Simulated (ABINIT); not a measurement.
# CsI (Pm-3m): G0W0 in ABINIT against the bands in the screening

Aim: move the bands in the screening of a G0W0 run on CsI (Pm-3m) over a wide range.

Main program and level: ABINIT 10.8.3; PBE and many-body steps on it, plane waves.

Most raw output is cut from this account.

## 1. The structure

The structure is cubic, space group Pm-3m (No. 221). Conventional cell: a = 4.567 Å, b = 4.567 Å, c = 4.567 Å, α = 90.00°, β = 90.00°, γ = 90.00°. Nearest to Cs lie 8 I at 3.95 Å. Nearest to I lie 8 Cs at 3.95 Å. Farther neighbours and most contacts between anions are not listed.

The cell and positions come from the Crystallography Open Database and are kept as given unless a step says otherwise. Spin-orbit coupling is left out unless a step names it.

## 2. Screening, 4×4×4 mesh, 16 bands, screening to 130.6 eV

This step: ABINIT 10.8.3; RPA screening on PBE, plane waves, norm-conserving pseudopotentials.

The RPA dielectric matrix is built and inverted for each q.

Contents of run.abi:

```
acell 3*1.0 Angstrom
rprim 
  4.566700000000 0.000000000000 0.000000000000
  0.000000000000 4.566700000000 0.000000000000
  0.000000000000 0.000000000000 4.566700000000
ntypat 2
znucl 55 53
natom 2
typat 1 2
xred 
  0.000000000000 0.000000000000 0.000000000000
  0.500000000000 0.500000000000 0.500000000000
pp_dirpath "pseudos"
pseudos "Cs.upf, I.upf"
ecut 31
ngkpt 4 4 4
nshiftk 1
shiftk 0 0 0
kptopt 1
chksymbreak 0
istwfk *1
occopt 1
irdwfk 1
optdriver 3
nband 16
ecuteps 4.8
inclvkb 2
awtr 1
symchi 1
indata_prefix "in"
outdata_prefix "out"
tmpdata_prefix "tmp"
```

Launch:

```console
OMP_NUM_THREADS=1 mpirun -n 4 abinit run.abi > log
```

Run time: 5.4 s. Hardware: 4 MPI ranks of Intel Xeon Platinum 8488C (Sapphire Rapids), shared host; peak memory 0.72 GiB.

This step gave:

* ε∞ with local fields, on this mesh, along the program's q direction: 3.058
* the same without local fields: 3.534
* plasma frequency: 15.22 eV
* plane waves in the screening matrix: 341

Local fields lower ε∞ by 13 %.

## 3. 16 bands

This step: G0W0 on PBE, plane waves, norm-conserving pseudopotentials.

Edit run.abi of step 2 so:

```diff
@@ -23,8 +23,17 @@
 irdwfk 1
-optdriver 3
-nband 16
+optdriver 4
+nband 118
+gwcalctyp 0
+ecutsigx 31
+symsigma 1
+nkptgw 2
+kptgw 
+  0.5000000000 0.5000000000 0.0000000000
+  0.0000000000 0.0000000000 0.0000000000
+bdgw 
+  6 10
+  6 11
 ecuteps 4.8
-inclvkb 2
-awtr 1
-symchi 1
+irdscr 1
+ppmodel 1
 indata_prefix "in"
```

The job ended after 23 s (4 MPI ranks; peak memory 1.4 GiB; 93 s of CPU time).

Numbers from this step:

| Property | Result |
| --- | --- |
| G0W0 gap on the points computed | 5.831 eV |
| starting gap on the mesh | 3.883 eV |
| k of the valence top | 0.5, 0.5, 0 |
| k of the conduction bottom | 0, 0, 0 |
| Z at the valence top | 0.809 |
| Z at the conduction bottom | 0.851 |
| least direct G0W0 gap on the computed points | 5.935 eV |

## 4. Screening, 4×4×4 mesh, 33 bands, screening to 130.6 eV

This step: RPA screening on PBE, plane waves, norm-conserving pseudopotentials.

Edit run.abi of step 3 so:

```diff
@@ -23,17 +23,8 @@
 irdwfk 1
-optdriver 4
-nband 118
-gwcalctyp 0
-ecutsigx 31
-symsigma 1
-nkptgw 2
-kptgw 
-  0.5000000000 0.5000000000 0.0000000000
-  0.0000000000 0.0000000000 0.0000000000
-bdgw 
-  6 10
-  6 11
+optdriver 3
+nband 33
 ecuteps 4.8
-irdscr 1
-ppmodel 1
+inclvkb 2
+awtr 1
+symchi 1
 indata_prefix "in"
```

Run time: 12 s. Hardware: 4 MPI ranks; peak memory 0.81 GiB; 46 s of CPU time.

This step gave:

```yaml
eps_infinity_with_local_fields_on_this_mesh_along_the_program_s_q_direction: 3.110
the_same_without_local_fields: 3.777
plasma_frequency: 15.22 eV
plane_waves_in_the_screening_matrix: 341
```

## 5. 33 bands

The self-energy is evaluated for the states that the input lists, and the levels follow from it, in one-shot runs by the linearised quasiparticle equation.

This step: G0W0 on PBE, plane waves, norm-conserving pseudopotentials.

Edit run.abi of step 4 so:

```diff
@@ -23,8 +23,17 @@
 irdwfk 1
-optdriver 3
-nband 33
+optdriver 4
+nband 118
+gwcalctyp 0
+ecutsigx 31
+symsigma 1
+nkptgw 2
+kptgw 
+  0.5000000000 0.5000000000 0.0000000000
+  0.0000000000 0.0000000000 0.0000000000
+bdgw 
+  6 10
+  6 11
 ecuteps 4.8
-inclvkb 2
-awtr 1
-symchi 1
+irdscr 1
+ppmodel 1
 indata_prefix "in"
```

It took 23 s on 4 MPI ranks; peak memory 1.4 GiB.

This step gave:

```yaml
g0w0_gap_on_the_points_computed: 5.554 eV
starting_gap_on_the_mesh: 3.883 eV
k_of_the_valence_top: 0.5, 0.5, 0
k_of_the_conduction_bottom: 0, 0, 0
z_at_the_valence_top: 0.806
z_at_the_conduction_bottom: 0.849
least_direct_g0w0_gap_on_the_computed_points: 5.655 eV
```

The gap on the mesh goes from 3.88 eV to 5.55 eV, a correction of +1.67 eV.

## 6. Screening, 4×4×4 mesh, 118 bands, screening to 130.6 eV

This step: RPA screening on PBE, plane waves, norm-conserving pseudopotentials.

Edit run.abi of step 5 so:

```diff
@@ -23,17 +23,8 @@
 irdwfk 1
-optdriver 4
+optdriver 3
 nband 118
-gwcalctyp 0
-ecutsigx 31
-symsigma 1
-nkptgw 2
-kptgw 
-  0.5000000000 0.5000000000 0.0000000000
-  0.0000000000 0.0000000000 0.0000000000
-bdgw 
-  6 10
-  6 11
 ecuteps 4.8
-irdscr 1
-ppmodel 1
+inclvkb 2
+awtr 1
+symchi 1
 indata_prefix "in"
```

It took 38 s on 4 MPI ranks; peak memory 1.3 GiB.

Numbers from this step:

| Item | Value |
| --- | --- |
| ε∞ with local fields, on this mesh, along the program's q direction | 3.123 |
| the same without local fields | 3.802 |
| plasma frequency | 15.22 eV |
| plane waves in the screening matrix | 341 |

## 7. 118 bands

This step: G0W0 on PBE, plane waves, norm-conserving pseudopotentials.

Edit run.abi of step 6 so:

```diff
@@ -23,8 +23,17 @@
 irdwfk 1
-optdriver 3
+optdriver 4
 nband 118
+gwcalctyp 0
+ecutsigx 31
+symsigma 1
+nkptgw 2
+kptgw 
+  0.5000000000 0.5000000000 0.0000000000
+  0.0000000000 0.0000000000 0.0000000000
+bdgw 
+  6 10
+  6 11
 ecuteps 4.8
-inclvkb 2
-awtr 1
-symchi 1
+irdscr 1
+ppmodel 1
 indata_prefix "in"
```

Wall time 23 s (4 MPI ranks); peak memory 1.4 GiB; 92 s of CPU time.

Numbers from this step:

```yaml
g0w0_gap_on_the_points_computed: 5.596 eV
starting_gap_on_the_mesh: 3.883 eV
k_of_the_valence_top: 0.5, 0.5, 0
k_of_the_conduction_bottom: 0, 0, 0
least_direct_g0w0_gap_on_the_computed_points: 5.694 eV
```

Against the run before, the gap moves by +0.042 eV.

## 8. Screening, 4×4×4 mesh, 264 bands, screening to 130.6 eV

This step: RPA screening on PBE, plane waves, norm-conserving pseudopotentials.

Edit run.abi of step 7 so:

```diff
@@ -23,17 +23,8 @@
 irdwfk 1
-optdriver 4
-nband 118
-gwcalctyp 0
-ecutsigx 31
-symsigma 1
-nkptgw 2
-kptgw 
-  0.5000000000 0.5000000000 0.0000000000
-  0.0000000000 0.0000000000 0.0000000000
-bdgw 
-  6 10
-  6 11
+optdriver 3
+nband 264
 ecuteps 4.8
-irdscr 1
-ppmodel 1
+inclvkb 2
+awtr 1
+symchi 1
 indata_prefix "in"
```

It took 83 s on 4 MPI ranks; peak memory 2.2 GiB; 5.5 min of CPU time.

Numbers from this step:

| Quantity | Value |
| --- | --- |
| ε∞ with local fields, on this mesh, along the program's q direction | 3.123 |
| the same without local fields | 3.803 |
| plasma frequency | 15.22 eV |
| plane waves in the screening matrix | 341 |

## 9. 264 bands

This step: G0W0 on PBE, plane waves, norm-conserving pseudopotentials.

Edit run.abi of step 8 so:

```diff
@@ -23,8 +23,17 @@
 irdwfk 1
-optdriver 3
-nband 264
+optdriver 4
+nband 118
+gwcalctyp 0
+ecutsigx 31
+symsigma 1
+nkptgw 2
+kptgw 
+  0.5000000000 0.5000000000 0.0000000000
+  0.0000000000 0.0000000000 0.0000000000
+bdgw 
+  6 10
+  6 11
 ecuteps 4.8
-inclvkb 2
-awtr 1
-symchi 1
+irdscr 1
+ppmodel 1
 indata_prefix "in"
```

Elapsed: 23 s, on 4 MPI ranks; peak memory 1.4 GiB; 93 s of CPU time.

Numbers from this step:

| Property | Result |
| --- | --- |
| G0W0 gap on the points computed | 5.633 eV |
| starting gap on the mesh | 3.883 eV |
| k of the valence top | 0.5, 0.5, 0 |
| k of the conduction bottom | 0, 0, 0 |
| least direct G0W0 gap on the computed points | 5.73 eV |

Against the run before, the gap moves by +0.037 eV.

## 10. Side by side

Times are wall times on 4 MPI ranks of Intel Xeon Platinum 8488C (Sapphire Rapids), shared host, good to a factor of about two. A run's time includes the screening step that it read.

```tsv
run	mesh	bands	screening cutoff (eV)	DFT gap (eV)	gap on the mesh (eV)	direct (eV)	ε∞ used	time
16 bands	4×4×4	118	130.6	3.883	5.831	5.935	3.06	29 s
33 bands	4×4×4	118	130.6	3.883	5.554	5.655	3.11	35 s
118 bands	4×4×4	118	130.6	3.883	5.596	5.694	3.12	61 s
264 bands	4×4×4	118	130.6	3.883	5.633	5.730	3.12	1.8 min
```

## 11. Outcome

| Property | Result |
| --- | --- |
| 16 bands | 5.831 eV |
| 33 bands | 5.554 eV |
| 118 bands | 5.596 eV |
| 264 bands | 5.633 eV |
| known limits | not at the basis limit; no spin-orbit coupling |

The setting moved: bands in the screening. From 16 bands to 264 bands the gap moves by −0.20 eV, for 3.7 times the time, not steadily: it passes through 5.55 eV. The last step still moves it by +0.037 eV. Bands and screening cutoff are coupled, so a series along one setting does not show full convergence. Bands and cutoff are finite, so the gap is not at the basis limit. The miss can reach some tenths of an eV and take either sign; the mesh is an error of its own. In the G0W0 runs levels were corrected at 2 k points alone, so a gap called «on the mesh» is the least over those, and an edge elsewhere would be missed. The many-body steps are scalar-relativistic: spin-orbit coupling is not in them.

[Paths, hosts, dates, memory and timing lines, banners, echoed tables and standing remarks are left out of the program output.]

[Logs are printed without paths, hosts, clocks, repeated set-up lines and the standing remarks that a program may print on its own settings, such as how far it seeks lower states.]

[Runs of the session that timed out or met a known fault of the program may be left out.]

[Hosts, paths, dates, database ids (printed as entryN), source tags and the programs' standing remarks are cut or masked in the printed files.]

[G0W0 gaps are taken among the corrected bands and points alone; a level outside them can change the order at an edge.]

[Where the unnamed code stands beside ABINIT at settings called matched, ABINIT's density can come from a denser mesh and the files from another edition; pairs whose starting gaps differed by over 0.03 eV were left out, so agreement reads better than it is.]
